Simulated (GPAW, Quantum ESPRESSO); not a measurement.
Consider TiBrO (Pmmn).

```cif
data_structure
_symmetry_space_group_name_H-M 'P 1'
_symmetry_Int_Tables_number 1
_cell_length_a 3.4870
_cell_length_b 3.7870
_cell_length_c 8.5290
_cell_angle_alpha 90.000
_cell_angle_beta 90.000
_cell_angle_gamma 90.000
_cell_volume 112.63
loop_
_atom_site_label
_atom_site_type_symbol
_atom_site_fract_x
_atom_site_fract_y
_atom_site_fract_z
_atom_site_occupancy
Br1 Br 0.00000 0.00000 0.67200 1
Br2 Br 0.50000 0.50000 0.32800 1
Ti3 Ti 0.50000 0.00000 0.88920 1
Ti4 Ti 0.00000 0.50000 0.11080 1
O5 O 0.00000 0.00000 0.05500 1
O6 O 0.50000 0.50000 0.94500 1
```

Absorber: atom 5, with 2 Ti at 1.95 Å and 2 Ti at 2.24 Å (4-fold, site symmetry mm2). Method: Quantum ESPRESSO XSpectra, LDA, excited-electron core hole (neutral cell), 12-atom cell with 5.1 Å between holes, 6×6×6 k points, dipole transitions, Lorentzian half width 0.3 eV up to 4 eV, rising linearly to 2.5 eV at 25 eV.

Q: What does the O K edge look like?

Main maxima up to 24 eV above the zero (height): 0.5 eV (1.70), 1.6 eV (1.69), 2.5 eV (1.93), 8.6 eV (1.28) and 17.5 eV (0.82). A K edge sees empty p states; the first features are O p mixed into the empty d states of the Ti neighbours, and the broad ones above probably into the cations' higher empty bands. The total-energy difference is 535.00 eV. One term is added: -8.83 eV, since the hole is spin-paired here and a spin-polarised one costs that much less in the free atom (computed apart). The photon energy is then 526.17 eV. The functional leaves an error in such absolute values: in the free atom LDA prices this hole 4.1 eV below PBE (computed apart), and PBE is itself good to a few eV.

The O K spectrum (energy from the energy zero of the input (xe0, at the border of filled and empty states); intensity scaled to a mean of 1 over the first 20 eV; the points at xe0, where the cut of filled states can leave a spike, are interpolated; polarised curves are means over the symmetry-equivalent atoms):

```tsv
E (eV)	isotropic	ε ∥ x	ε ∥ y	ε ∥ z
-2.0	0.07	0.08	0.05	0.07
-1.5	0.10	0.12	0.07	0.10
-1.0	0.16	0.19	0.11	0.17
-0.5	0.33	0.41	0.22	0.36
0.0	1.05	1.30	0.65	1.19
0.5	1.68	2.15	0.99	1.88
1.0	1.28	1.67	1.01	1.17
1.5	1.63	2.64	0.71	1.54
2.0	1.48	1.61	1.28	1.54
2.5	1.92	1.52	2.34	1.92
3.0	0.96	0.90	1.06	0.91
3.5	0.45	0.39	0.45	0.52
4.0	0.43	0.37	0.42	0.50
4.5	0.62	0.52	0.63	0.71
5.0	0.91	0.76	1.01	0.96
5.5	1.02	0.77	1.25	1.02
6.0	1.04	0.74	1.35	1.01
6.5	1.03	0.84	1.32	0.93
7.0	1.10	0.98	1.32	1.00
7.5	1.23	1.07	1.45	1.16
8.0	1.27	1.02	1.56	1.22
8.5	1.28	0.95	1.66	1.23
9.0	1.25	0.93	1.66	1.16
9.5	1.20	0.97	1.61	1.03
10.0	1.17	1.06	1.54	0.89
10.5	1.13	1.18	1.44	0.78
11.0	1.10	1.25	1.34	0.71
11.5	1.05	1.24	1.25	0.67
12.0	0.97	1.12	1.14	0.65
12.5	0.88	0.97	1.01	0.64
13.0	0.80	0.84	0.92	0.65
13.5	0.77	0.76	0.87	0.67
14.0	0.76	0.72	0.85	0.69
14.5	0.75	0.72	0.83	0.71
15.0	0.76	0.72	0.81	0.73
15.5	0.76	0.74	0.79	0.76
16.0	0.78	0.76	0.78	0.80
16.5	0.80	0.78	0.77	0.85
17.0	0.81	0.81	0.74	0.89
17.5	0.82	0.83	0.71	0.92
18.0	0.81	0.84	0.68	0.93
18.5	0.79	0.83	0.64	0.91
19.0	0.77	0.82	0.60	0.88
19.5	0.74	0.80	0.57	0.85
20.0	0.72	0.78	0.56	0.82
20.5	0.70	0.76	0.54	0.80
21.0	0.69	0.74	0.53	0.78
21.5	0.68	0.74	0.52	0.78
22.0	0.68	0.73	0.52	0.78
22.5	0.67	0.73	0.52	0.78
23.0	0.67	0.73	0.52	0.78
23.5	0.67	0.73	0.52	0.77
24.0	0.68	0.73	0.53	0.77
24.5	0.68	0.73	0.53	0.77
25.0	0.68	0.73	0.54	0.76
25.5	0.68	0.73	0.55	0.76
26.0	0.68	0.74	0.57	0.75
26.5	0.69	0.74	0.58	0.75
27.0	0.70	0.74	0.60	0.74
27.5	0.70	0.74	0.62	0.74
28.0	0.71	0.74	0.65	0.74
28.5	0.72	0.73	0.67	0.74
29.0	0.72	0.72	0.70	0.74
29.5	0.73	0.70	0.73	0.75
30.0	0.73	0.68	0.76	0.75
30.5	0.73	0.67	0.78	0.75
31.0	0.74	0.65	0.80	0.75
31.5	0.74	0.65	0.82	0.74
32.0	0.74	0.65	0.84	0.73
```

The unit cell's mesh shows no gap over 0.35 eV. That is right for a metallic compound; for a small-gap or correlated insulator it would be the fault of the functional or of the assumed magnetic order, and the hole would be screened too well. The holes are only 5.1 Å apart, so the shape is probably not converged with cell size; no larger cell was run here. The structure is a published determination, not relaxed.

What the underlying runs cost (LDA, TiBrO, cutoff 52 Ry), on shared hosts:

| program | run | atoms | k-mesh | core hole | hardware | wall time |
| --- | --- | --- | --- | --- | --- | --- |
| Quantum ESPRESSO's pw.x | SCF | 6 | 8×7×3 | – | 4 MPI ranks of Arm Neoverse V2 | 44 s |
| Quantum ESPRESSO's pw.x | SCF | 12 | 5×5×5 | XCH | 4 MPI ranks of Arm Neoverse V2 | 2.5 min |
| Quantum ESPRESSO's xspectra.x | a stored spectrum broadened anew | 12 | 6×6×6 | XCH | 1 thread of Arm Neoverse V2 | 8.7 s |

Each time is that of one step. Some steps read the files of earlier runs, which need not all be listed here.

[Banner, clock and machine lines of the logs are left out without a mark of their own.]

[Logs are printed without paths, hosts, clocks, repeated set-up lines and the standing remarks that a program may print on its own settings, such as how far it seeks lower states.]

[Hosts, paths, dates, database ids (printed as entryN), source tags and the programs' standing remarks are cut or masked in the printed files.]

[Lists of maxima count a maximum above −3 eV only where it reaches 4 % of the highest in the window and stands out from its surroundings by 2 % of it (1.5 % where it reaches 55 %); shoulders and weaker maxima are passed over, and of the rest the first, up to two pre-edge ones and the few strongest are named.]

[This study's Quantum ESPRESSO runs used version 7.5.]
